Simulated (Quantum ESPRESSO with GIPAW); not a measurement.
# Solid-state NMR of Al2O3 by GIPAW

Wanted: NMR shieldings for each site of Al2O3.

Program: Quantum ESPRESSO with GIPAW 8.0dev (patched build). Level of theory: DFT, PBEsol, plane-wave PAW (pslibrary 1.0.0 recipes), scalar-relativistic, GIPAW; a patched development version of the program. Results are calculated unless marked as measured.

### Step 1. The structure

Symmetry: Cmc2_1, No. 36, orthorhombic system. Conventional cell: a = 9.671 Å, b = 5.504 Å, c = 4.925 Å, α = 90.00°, β = 90.00°, γ = 90.00°. Nearest to Al lie 4 O at 1.69 to 1.80 Å. Nearest to O lie 2 Al at 1.69 Å. O has 3 Al at 1.79 to 1.80 Å nearest. Farther neighbours and most contacts between anions are not listed.

As a file:

```cif
data_structure
_symmetry_space_group_name_H-M 'Cmc2_1'
_symmetry_Int_Tables_number 36
_cell_length_a 9.6711
_cell_length_b 5.5043
_cell_length_c 4.9245
_cell_angle_alpha 90.000
_cell_angle_beta 90.000
_cell_angle_gamma 90.000
_cell_volume 262.15
loop_
_atom_site_label
_atom_site_type_symbol
_atom_site_symmetry_multiplicity
_atom_site_Wyckoff_symbol
_atom_site_fract_x
_atom_site_fract_y
_atom_site_fract_z
_atom_site_occupancy
Al1 Al 8 b 0.66734 0.66221 0.43035 1
O1 O 4 a 0.00000 0.77509 0.99688 1
O2 O 8 b 0.71960 0.62005 0.08507 1
```

The cell is a computed entry of the Materials Project; it need not be the form that is stable at ambient conditions.

This structure had its atoms relaxed beforehand (DFT, PBEsol, plane-wave PAW (pslibrary 1.0.0 recipes), Quantum ESPRESSO with GIPAW), starting from the database entry, since shieldings follow bond lengths closely.

### Step 2. Ground state

The shielding is a linear response of the occupied states, which this run provides. It is converged far beyond what an energy needs, since the response uses the wavefunctions themselves. No empty states are asked for: the response is solved without them. The mesh has a spacing of 0.33 Å⁻¹ at most. The PAW files were made with ld1.x from the pslibrary 1.0.0 recipes, with GIPAW reconstruction switched on.

File run_scf.py:

```python
from ase import Atoms
from ase.calculators.espresso import Espresso, EspressoProfile

atoms = Atoms(
    ['Al', 'Al', 'Al', 'Al', 'O', 'O', 'O', 'O', 'O', 'O'],
    cell=[
        [4.83555843, -2.75216853, 0.00000000],
        [4.83555843, 2.75216853, 0.00000000],
        [0.00000000, 0.00000000, 4.92453293],
    ],
    scaled_positions=[
        [0.00513135, 0.32955721, 0.93035459],
        [0.67044279, 0.99486865, 0.93035459],
        [0.32955721, 0.00513135, 0.43035459],
        [0.99486865, 0.67044279, 0.43035459],
        [0.22490922, 0.77509078, 0.49688468],
        [0.09954758, 0.33964623, 0.58507307],
        [0.66035377, 0.90045242, 0.58507307],
        [0.33964623, 0.09954758, 0.08507307],
        [0.90045242, 0.66035377, 0.08507307],
        [0.77509078, 0.22490922, 0.99688468],
    ],
    pbc=True,
)
atoms.calc = Espresso(
    profile=EspressoProfile(command='mpirun -np 4 pw.x -nk 4', pseudo_dir='./'),
    pseudopotentials={
        'Al': 'Al.pbesol-n-kjpaw_psl.1.0.0-gipaw.UPF',
        'O': 'O.pbesol-n-kjpaw_psl.1.0.0-gipaw.UPF',
    },
    input_data={
        'control': {'calculation': 'scf', 'prefix': 'x', 'outdir': './tmp/'},
        'system': {'ecutwfc': 55, 'ecutrho': 330, 'nbnd': 24},
        'electrons': {'conv_thr': 1.0e-10, 'mixing_beta': 0.7, 'electron_maxstep': 100},
    },
    kpts=(4, 4, 4),
    koffset=(0, 0, 0),
)
print('energy', atoms.get_potential_energy(), 'eV')
```

ASE writes espresso.pwi from it and starts pw.x, whose log goes to espresso.pwo.

File espresso.pwi:

```
&CONTROL
   calculation      = 'scf'
   outdir           = './tmp/'
   prefix           = 'x'
   pseudo_dir       = './'
/
&SYSTEM
   nbnd             = 24
   ecutwfc          = 55
   ecutrho          = 330
   ntyp             = 2
   nat              = 10
   ibrav            = 0
/
&ELECTRONS
   electron_maxstep = 100
   conv_thr         = 1e-10
   mixing_beta      = 0.7
/
&IONS
/
&CELL
/
&FCP
/
&RISM
/
ATOMIC_SPECIES
Al 26.9815385 Al.pbesol-n-kjpaw_psl.1.0.0-gipaw.UPF
O 15.999 O.pbesol-n-kjpaw_psl.1.0.0-gipaw.UPF

K_POINTS automatic
4 4 4  0 0 0

CELL_PARAMETERS angstrom
4.83555843000000 -2.75216853000000 0.00000000000000
4.83555843000000 2.75216853000000 0.00000000000000
0.00000000000000 0.00000000000000 4.92453293000000

ATOMIC_POSITIONS angstrom
Al 1.6184060877 0.8928746422 4.5815618150  
Al 8.0527107723 0.8928746422 4.5815618150  
Al 1.6184060877 -0.8928746422 2.1192953500  
Al 8.0527107723 -0.8928746422 2.1192953500  
O 4.8355584300 1.5141923752 2.4469249691  
O 2.1237473303 0.6607919486 2.8812115997  
O 7.5473695297 0.6607919486 2.8812115997  
O 2.1237473303 -0.6607919486 0.4189451347  
O 7.5473695297 -0.6607919486 0.4189451347  
O 4.8355584300 -1.5141923752 4.9091914341
```

The run is started by

```
python run_scf.py
```

The program printed:

```text
Warning: card &CELL ignored
Warning: card &FCP ignored
Warning: card &RISM ignored

     using ibrav=0 with symmetry is DISCOURAGED, use correct ibrav instead

     bravais-lattice index     =            0
     lattice parameter (alat)  =      10.5143  a.u.
     unit-cell volume          =     884.5315 (a.u.)^3
     number of atoms/cell      =           10
     number of atomic types    =            2
     number of electrons       =        48.00
     number of Kohn-Sham states=           24
     kinetic-energy cutoff     =      55.0000  Ry
     charge density cutoff     =     330.0000  Ry
     scf convergence threshold =      1.0E-10
     mixing beta               =       0.7000
     number of iterations used =            8  plain     mixing
     Exchange-correlation= SLA-PW-PSX-PSC
                           (   1   4  10   8   0   0   0)
[...]
Al                3.00    26.98154     Al( 1.00)
     O                 6.00    15.99900     O ( 1.00)

      4 Sym. Ops. (no inversion) found ( 2 have fractional translation)
[...]
number of k points=    21
[...]
Dense  grid:    89539 G-vectors     FFT dimensions: (  64,  64,  54)

     Smooth grid:    48773 G-vectors     FFT dimensions: (  50,  50,  48)

     Check: negative core charge=   -0.000002

     Initial potential from superposition of free atoms

     starting charge      47.9912, renormalised to      48.0000
     Starting wfcs are   40 randomized atomic wfcs

     Self-consistent Calculation

     iteration #  1     ecut=    55.00 Ry     beta= 0.70
     Davidson diagonalization with overlap
     ethr =  1.00E-02,  avg # of iterations =  1.0

     total energy              =    -400.44721597 Ry
     estimated scf accuracy    <       3.08123011 Ry

     iteration #  2     ecut=    55.00 Ry     beta= 0.70
     Davidson diagonalization with overlap
     ethr =  6.42E-03,  avg # of iterations =  6.0

     total energy              =    -402.14988117 Ry
     estimated scf accuracy    <       1.12048000 Ry

     iteration #  3     ecut=    55.00 Ry     beta= 0.70
     Davidson diagonalization with overlap
     ethr =  2.33E-03,  avg # of iterations =  3.2

     total energy              =    -402.15591459 Ry
     estimated scf accuracy    <       0.35576134 Ry

[...]
total energy              =    -402.33059996 Ry
[...]
iteration # 22     ecut=    55.00 Ry     beta= 0.70
     Davidson diagonalization with overlap
     ethr =  4.01E-13,  avg # of iterations =  1.1

     total energy              =    -402.33059996 Ry
     estimated scf accuracy    <          1.6E-10 Ry

     iteration # 23     ecut=    55.00 Ry     beta= 0.70
     Davidson diagonalization with overlap
     ethr =  3.39E-13,  avg # of iterations =  2.0

     End of self-consistent calculation
     [one-electron energies left out]

!    total energy              =    -402.33059996 Ry
     total all-electron energy =     -2840.215298 Ry
     estimated scf accuracy    <          6.0E-11 Ry

     The total energy is the sum of the following terms:
     one-electron contribution =    -105.26868805 Ry
     hartree contribution      =      80.09643857 Ry
     xc contribution           =     -55.55733639 Ry
     ewald contribution        =    -131.72724054 Ry
     one-center paw contrib.   =    -189.87377355 Ry

     convergence has been achieved in  23 iterations
[...]
JOB DONE.
```

The job ended after 70 s (4 MPI ranks of Arm Neoverse V2, shared host; peak memory 0.79 GiB).

It converged in 23 cycles to an estimated accuracy of 6e-11 Ry, on 21 irreducible k-points.

### Step 3. GIPAW: job nmr

A uniform field breaks periodicity, so gipaw.x applies it as a wave of small q and takes the limit. It solves for the first-order states, builds the induced current and gets the field at each nucleus by Biot–Savart; the PAW spheres add what the smooth waves miss near the nuclei. pawproj makes the reconstruction use the PAW data sets' own projectors.

File nmr.in:

```
&inputgipaw
  job = 'nmr'
  prefix = 'x'
  tmp_dir = './tmp/'
  restart_mode = 'from_scratch'
  verbosity = 'low'
  q_gipaw = 0.01
  spline_ps = .true.
  conv_threshold = 1.0d-11
  use_nmr_macroscopic_shape = .false.
  pawproj(1) = .true.
  pawproj(2) = .true.
/
```

The run is started by

```
mpirun -np 4 gipaw.x -in nmr.in > nmr.out
```

The program printed:

```text
[banner, memory and clock lines left out]
[a note of our patched build left out]

     Parallelizing q-star over 1 images

     IMPORTANT: XC functional enforced from input :
     Exchange-correlation= PBESOL
                           (   1   4  10   8   0   0   0)
     Any further DFT definition will be discarded
     Please, verify this is what you really want

     Check: negative core charge=   -0.000002
[...]
alpha_pv=     37.0223 eV

     spline_ps is .false., expect some extrapolation errors

     q-space interpolation up to    66.00 Rydberg

     GIPAW job: nmr
     NMR macroscopic correction: no
[...]
Computing the magnetic susceptibility     isolve=0    ethr=  0.1000E-10
     Starting from scratch
     k-point #    1 of    21      pool #  1    cpu time:       0.9
[...]
End of magnetic susceptibility calculation

     f-sum rule (1st term):
           -45.0732          0.0000          0.0000
            -0.0000        -45.0716          0.0000
             0.0000          0.0000        -45.0822

     f-sum rule (2nd term):
            -0.9998          0.0000          0.0000
             0.0000         -1.0018          0.0000
             0.0000          0.0000         -0.9925

     f-sum rule (should be   -46.0699):
           -46.0730          0.0000          0.0000
            -0.0000        -46.0733          0.0000
             0.0000          0.0000        -46.0747

[... susceptibilities left out ...]
     Contributions to the NMR chemical shifts: -------------------------------

     Macroscopic shape contribution in ppm:                    0.00
             0.0000          0.0000          0.0000
             0.0000          0.0000          0.0000
             0.0000          0.0000          0.0000

     Core contribution in ppm:

     Atom  1  Al  pos: (  0.290876  0.160476  0.823443)  core sigma:         765.91
     Atom  2  Al  pos: (  1.447312  0.160476  0.823443)  core sigma:         765.91
     Atom  3  Al  pos: (  0.290876 -0.160476  0.380901)  core sigma:         765.91
     Atom  4  Al  pos: (  1.447312 -0.160476  0.380901)  core sigma:         765.91
     Atom  5  O   pos: (  0.869094  0.272146  0.439785)  core sigma:         270.50
     Atom  6  O   pos: (  0.381701  0.118764  0.517840)  core sigma:         270.50
     Atom  7  O   pos: (  1.356487  0.118764  0.517840)  core sigma:         270.50
     Atom  8  O   pos: (  0.381701 -0.118764  0.075297)  core sigma:         270.50
     Atom  9  O   pos: (  1.356487 -0.118764  0.075297)  core sigma:         270.50
     Atom 10  O   pos: (  0.869094 -0.272146  0.882328)  core sigma:         270.50

     Bare contribution in ppm:

     Atom  1  Al  pos: (  0.290876  0.160476  0.823443)  bare sigma:         -18.30
[...]
Atom  2  Al  pos: (  1.447312  0.160476  0.823443)  bare sigma:         -18.30
[...]
Atom  3  Al  pos: (  0.290876 -0.160476  0.380901)  bare sigma:         -18.30
[...]
Atom  4  Al  pos: (  1.447312 -0.160476  0.380901)  bare sigma:         -18.30
[...]
Atom  5  O   pos: (  0.869094  0.272146  0.439785)  bare sigma:          64.72
[...]
Atom  6  O   pos: (  0.381701  0.118764  0.517840)  bare sigma:          60.79
[...]
Atom  7  O   pos: (  1.356487  0.118764  0.517840)  bare sigma:          60.79
[...]
Atom  8  O   pos: (  0.381701 -0.118764  0.075297)  bare sigma:          60.79
[...]
Atom  9  O   pos: (  1.356487 -0.118764  0.075297)  bare sigma:          60.79
[...]
Atom 10  O   pos: (  0.869094 -0.272146  0.882328)  bare sigma:          64.72
[...]
Diamagnetic contribution in ppm:

     Atom  1  Al  pos: (  0.290876  0.160476  0.823443)  dia sigma:           2.47
[...]
Atom  2  Al  pos: (  1.447312  0.160476  0.823443)  dia sigma:           2.47
[...]
Atom  3  Al  pos: (  0.290876 -0.160476  0.380901)  dia sigma:           2.47
[...]
Atom  4  Al  pos: (  1.447312 -0.160476  0.380901)  dia sigma:           2.47
[...]
Atom  5  O   pos: (  0.869094  0.272146  0.439785)  dia sigma:          18.11
[...]
Atom  6  O   pos: (  0.381701  0.118764  0.517840)  dia sigma:          18.29
[...]
Atom  7  O   pos: (  1.356487  0.118764  0.517840)  dia sigma:          18.29
[...]
Atom  8  O   pos: (  0.381701 -0.118764  0.075297)  dia sigma:          18.29
[...]
Atom  9  O   pos: (  1.356487 -0.118764  0.075297)  dia sigma:          18.29
[...]
Atom 10  O   pos: (  0.869094 -0.272146  0.882328)  dia sigma:          18.11
[...]
Paramagnetic contribution in ppm:

     Atom  1  Al  pos: (  0.290876  0.160476  0.823443)  para sigma:        -266.69
[...]
Atom  2  Al  pos: (  1.447312  0.160476  0.823443)  para sigma:        -266.69
[...]
Atom  3  Al  pos: (  0.290876 -0.160476  0.380901)  para sigma:        -266.69
[...]
Atom  4  Al  pos: (  1.447312 -0.160476  0.380901)  para sigma:        -266.69
[...]
Atom  5  O   pos: (  0.869094  0.272146  0.439785)  para sigma:          83.21
[...]
Atom  6  O   pos: (  0.381701  0.118764  0.517840)  para sigma:          68.93
[...]
Atom  7  O   pos: (  1.356487  0.118764  0.517840)  para sigma:          68.93
[...]
Atom  8  O   pos: (  0.381701 -0.118764  0.075297)  para sigma:          68.93
[...]
Atom  9  O   pos: (  1.356487 -0.118764  0.075297)  para sigma:          68.93
[...]
Atom 10  O   pos: (  0.869094 -0.272146  0.882328)  para sigma:          83.21
[...]
Paramagnetic US occ-occ contribution in ppm:

     Atom  1  Al  pos: (  0.290876  0.160476  0.823443)  para_oo sigma:          -2.13
[...]
Atom  2  Al  pos: (  1.447312  0.160476  0.823443)  para_oo sigma:          -2.13
[...]
Atom  3  Al  pos: (  0.290876 -0.160476  0.380901)  para_oo sigma:          -2.13
[...]
Atom  4  Al  pos: (  1.447312 -0.160476  0.380901)  para_oo sigma:          -2.13
[...]
Atom  5  O   pos: (  0.869094  0.272146  0.439785)  para_oo sigma:          -1.14
[...]
Atom  6  O   pos: (  0.381701  0.118764  0.517840)  para_oo sigma:          -0.89
[...]
Atom  7  O   pos: (  1.356487  0.118764  0.517840)  para_oo sigma:          -0.89
[...]
Atom  8  O   pos: (  0.381701 -0.118764  0.075297)  para_oo sigma:          -0.89
[...]
Atom  9  O   pos: (  1.356487 -0.118764  0.075297)  para_oo sigma:          -0.89
[...]
Atom 10  O   pos: (  0.869094 -0.272146  0.882328)  para_oo sigma:          -1.14
[...]
Paramagnetic US L_R Q_R contribution in ppm:

     Atom  1  Al  pos: (  0.290876  0.160476  0.823443)  para_lq sigma:          -2.52
[...]
Atom  2  Al  pos: (  1.447312  0.160476  0.823443)  para_lq sigma:          -2.52
[...]
Atom  3  Al  pos: (  0.290876 -0.160476  0.380901)  para_lq sigma:          -2.52
[...]
Atom  4  Al  pos: (  1.447312 -0.160476  0.380901)  para_lq sigma:          -2.52
[...]
Atom  5  O   pos: (  0.869094  0.272146  0.439785)  para_lq sigma:        -208.86
[...]
Atom  6  O   pos: (  0.381701  0.118764  0.517840)  para_lq sigma:        -204.50
[...]
Atom  7  O   pos: (  1.356487  0.118764  0.517840)  para_lq sigma:        -204.50
[...]
Atom  8  O   pos: (  0.381701 -0.118764  0.075297)  para_lq sigma:        -204.50
[...]
Atom  9  O   pos: (  1.356487 -0.118764  0.075297)  para_lq sigma:        -204.50
[...]
Atom 10  O   pos: (  0.869094 -0.272146  0.882328)  para_lq sigma:        -208.86
[...]
Total NMR chemical shifts in ppm: ---------------------------------------
     (adopting the Simpson convention for anisotropy and asymmetry)-----------

     Atom  1  Al  pos: (  0.290876  0.160476  0.823443)  Total sigma:         478.75
           519.9428        -14.1412        -14.2274
            -6.4768        452.5368          8.7667
           -10.8224          6.7141        463.7601

     Al      1    anisotropy:     68.66    eta:    0.3268
[...]
Atom  2  Al  pos: (  1.447312  0.160476  0.823443)  Total sigma:         478.75
[... its tensor is left out ...]
     Atom  3  Al  pos: (  0.290876 -0.160476  0.380901)  Total sigma:         478.75
[... its tensor is left out ...]
     Atom  4  Al  pos: (  1.447312 -0.160476  0.380901)  Total sigma:         478.75
[... its tensor is left out ...]
     Atom  5  O   pos: (  0.869094  0.272146  0.439785)  Total sigma:         226.55
           270.2306         -0.0000          0.0000
            -0.0000        201.0047          2.6810
             0.0000          2.1616        208.4175

     O       5    anisotropy:     65.52    eta:    0.2027
[...]
Atom  6  O   pos: (  0.381701  0.118764  0.517840)  Total sigma:         213.12
           198.9462         15.3155         -2.9936
            13.1168        217.6237          1.8212
            -4.3287          1.3648        222.7933

     O       6    anisotropy:    -33.51    eta:    0.0947
[...]
Atom  7  O   pos: (  1.356487  0.118764  0.517840)  Total sigma:         213.12
[... its tensor is left out ...]
     Atom  8  O   pos: (  0.381701 -0.118764  0.075297)  Total sigma:         213.12
[... its tensor is left out ...]
     Atom  9  O   pos: (  1.356487 -0.118764  0.075297)  Total sigma:         213.12
[... its tensor is left out ...]
     Atom 10  O   pos: (  0.869094 -0.272146  0.882328)  Total sigma:         226.55
[... its tensor is left out ...]
```

Elapsed: 8.5 min, on 4 MPI ranks; peak memory 0.45 GiB.

The f-sum rule is met to 0.0048 of 46.1 (0.01 %). Converged shieldings require that this miss be small, but a small miss does not prove them.

From the symmetric part of each tensor, with principal values σ11 ≤ σ22 ≤ σ33: σ_iso is their mean, the span is σ33 − σ11 and the skew 3(σ_iso − σ22)/span. (gipaw.x prints an anisotropy in another convention.)

```csv
site,atom no.,atoms in cell,σ_iso (ppm),span (ppm),skew
Al,1,4,478.7,76.1,0.61
O(1),5,2,226.6,69.9,0.75
O(2),6,4,213.1,34.6,-0.88
```

The macroscopic shape term is switched off. For a spherical sample the valence susceptibility of this run would add about 8 ppm to every site, a rough estimate, since the susceptibility converges slowly and lacks part of the PAW terms. Differences within the crystal don't depend on it, but shieldings of different compounds can't be compared to better than a few ppm without it.

In this run the largest span is that of Al (site symmetry 1), with principal values 448.4, 463.3 and 524.5 ppm.

27Al and 17O also have a quadrupolar coupling here. It is not given: on PAW files the efg job of this gipaw.x leaves out the augmentation charge of neighbouring atoms and can miss by tens of per cent.

### Step 4. NMR parameters by site

Covalently bonded atoms count as neighbours within 1.18 times the sum of their radii. Otherwise a cation's neighbours lie within 1.2 times its shortest bond (1.3 for large cations, each anion's radius taken off where they differ), and an anion's are the cations that count it.

```csv
site,atom no.,atoms in cell,surroundings,bonds (Å),σ_iso (ppm)
Al,1,4,AlO4,1.69 to 1.80,478.7
O(1),5,2,"bridging Al-O-Al, 147°",1.687,226.6
O(2),6,4,tricluster; 3 neighbours,1.79 to 1.80,213.1
```

By surroundings the O shieldings are tricluster: 213.1; bridging Al-O-Al: 226.6 ppm.

### Step 5. Other settings and structures

Each row names what was changed: the structure as given shows what the relaxation did; another mesh tests the sampling of the zone; another functional shows how far the paramagnetic term hangs on the exchange-correlation form; another cutoff tests the basis.

Changes of σ_iso (ppm) against the run above (PBEsol, cutoffs 55 and 330 Ry, mesh 4×4×4, 38 min). Times are CPU times of pw.x and gipaw.x together, on 4 MPI ranks of Arm Neoverse V2, shared host; on a shared host they are rough.

```csv
run,CPU time,f-sum miss,Al,O(1),O(2)
structure as given,39 min,0.0046,-0.1,+0.6,+1.0
mesh 5×5×5,51 min,0.0028,+0.0,+0.3,+0.2
PBE,41 min,0.0045,+4.3,+7.2,+7.2
cutoffs 45 and 330 Ry,27 min,0.0092,+0.0,-0.5,-0.5
```

The largest move is +7.2 ppm, on O(1), from PBE.

### Step 6. Summary of results

```
27Al shielding without shape term : 478.7 ppm
17O shielding without shape term  : 213.1, 226.6 ppm
```

What this shows: 27Al has one site (AlO4), with isotropic shielding 478.7 ppm (shape term left out). A shift needs a reference, δ = σ_ref − σ, fixed on measured compounds; for 27Al of this kind at this level too few were at hand, or they scattered too widely about a line, so none is given. Going to mesh 5×5×5 changes no isotropic shielding by more than 0.35 ppm, so the main run is converged in that respect. A higher cutoff was not carried through on these files. The cheaper run with cutoffs 45 and 330 Ry takes about 70 % of the time and is off by 0.048 ppm on Al, and by 0.48 ppm at most. The largest change with the functional is 7.2 ppm in absolute shielding; part of that drops out once each functional has its own reference line. This build of gipaw.x prints that it is not audited and that its numbers are no references by themselves. It also reports spline_ps as false although the input sets it; why was not traced. pw.x warned of eigenvalues not converged in some cycles of 1 ground-state run, which then met the threshold.

[Banner, clock, file and message-heading lines were taken out of the pw.x and gipaw.x logs.]

[Logs are printed without paths, hosts, clocks, repeated set-up lines and the standing remarks that a program may print on its own settings, such as how far it seeks lower states.]

[Hosts, paths, dates, database ids (printed as entryN), source tags and the programs' standing remarks are cut or masked in the printed files.]

[Where no reference line passes its bar on scatter, no shift is given, so a measured shift of this compound may stand uncompared.]
